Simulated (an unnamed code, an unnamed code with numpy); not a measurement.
# TiO2: Seebeck coefficient, 300 K against p-type doping, fitted and tested on a withheld row

System: TiO2, 4 Ti and 8 O in the cell, space group Pa-3. Cell as run: a = 4.844, b = 4.844, c = 4.844 Å, angles 90.0, 90.0, 90.0°, 12 atoms. From the study “TiO2: band edges, effective masses and transport”.

Method: DFT PBEsol, scalar-relativistic, plane waves, PAW; PAW set soft_1 (unnamed code). Settings shared by all rows: cutoff 600 eV. Semilocal functionals usually give gaps that are too small, and light masses that are too light along with them. Without spin–orbit coupling the valence top is threefold; the coupling would split off one band and change the heavy-hole masses.

Boltzmann transport in rigid bands with a constant relaxation time, without phonon drag. Mean of the diagonal.

Results; the value marked ? is withheld:

```csv
p-type doping (cm⁻³),"Seebeck coefficient, 300 K (μV/K)"
1.000e17,777.9
1.000e18,579.5
3.000e18,485.0
1.000e19,?
3.000e19,288.3
1.000e20,190.1
3.000e20,115.3
1.000e21,82.8
```

Q: Fit the rows given and predict the Seebeck coefficient, 300 K at p-type doping = 1.000e19 cm⁻³.

**Law.** For a non-degenerate semiconductor the Seebeck coefficient moves by (k/e) ln 10 = 198 μV/K for each decade of carriers, a straight line in log10 n. Only rows with |S| over 200 μV/K (a picked bound, near the onset of degeneracy) and past any maximum of |S| are used. In symbols, S = c0 + c1 log10 n, with Seebeck coefficient, 300 K in μV/K.

**Fit.** Least squares on 4 rows: the means are 18.2385 for log10 n and 532.675 for the value; the sums about the means are Sxx = 3.18153 and Sxy = -628.908. So c1 = Sxy/Sxx = -197.675 and c0 = 532.675 − c1 × 18.2385 = 4137.97.

```csv
p-type doping (cm⁻³),log10 n,computed,fit,computed − fit
1.000e17,17,777.9,777.49,0.41
1.000e18,18,579.5,579.82,-0.32
3.000e18,18.477,485.0,485.53,-0.53
3.000e19,19.477,288.3,287.85,0.45
```

The slope is -198 μV/K a decade, 100 % of the non-degenerate 198.

**Prediction.** At p-type doping = 1.000e19 cm⁻³, log10 n = 19, so the law predicts 382.14 μV/K. The computed value is 381.7 μV/K, 0.44 below the prediction (0.1 % of it). The row lies between fitted rows, so this is an interpolation. The miss is about equal to the rms residual of the fit, 0.43.

Wall times in the study that this comes from, which may hold more runs than are used here (unnamed code, PBEsol, TiO2, 12 atoms, cutoff 600 eV), all on 8 threads of Arm Neoverse V2, shared host:

| run | k-mesh | dense mesh | runs | wall time |
| --- | --- | --- | --- | --- |
| SCF | 4×4×4 | – | 1 | 1 s |
| cell relaxation | 4×4×4 | – | 1 | 4.3 s |
| cell relaxation | 6×6×6 | – | 2 | 6 to 7 s each |
| SCF, dense-mesh levels and bands, from a saved state | 6×6×6 | 10×10×10 | 1 | 8.2 s |
| SCF and states at listed k-points, from a saved state | 6×6×6 | – | 1 | 11 s |

Each time is that of one step. Some steps read the files of earlier runs, which need not all be listed here.

[Launcher and loader lines and one remark on files are left out of these logs.]

[Logs are printed without paths, hosts, clocks, repeated set-up lines and the standing remarks that a program may print on its own settings, such as how far it seeks lower states.]

[Hosts, paths, dates, database ids (printed as entryN), source tags and the programs' standing remarks are cut or masked in the printed files.]
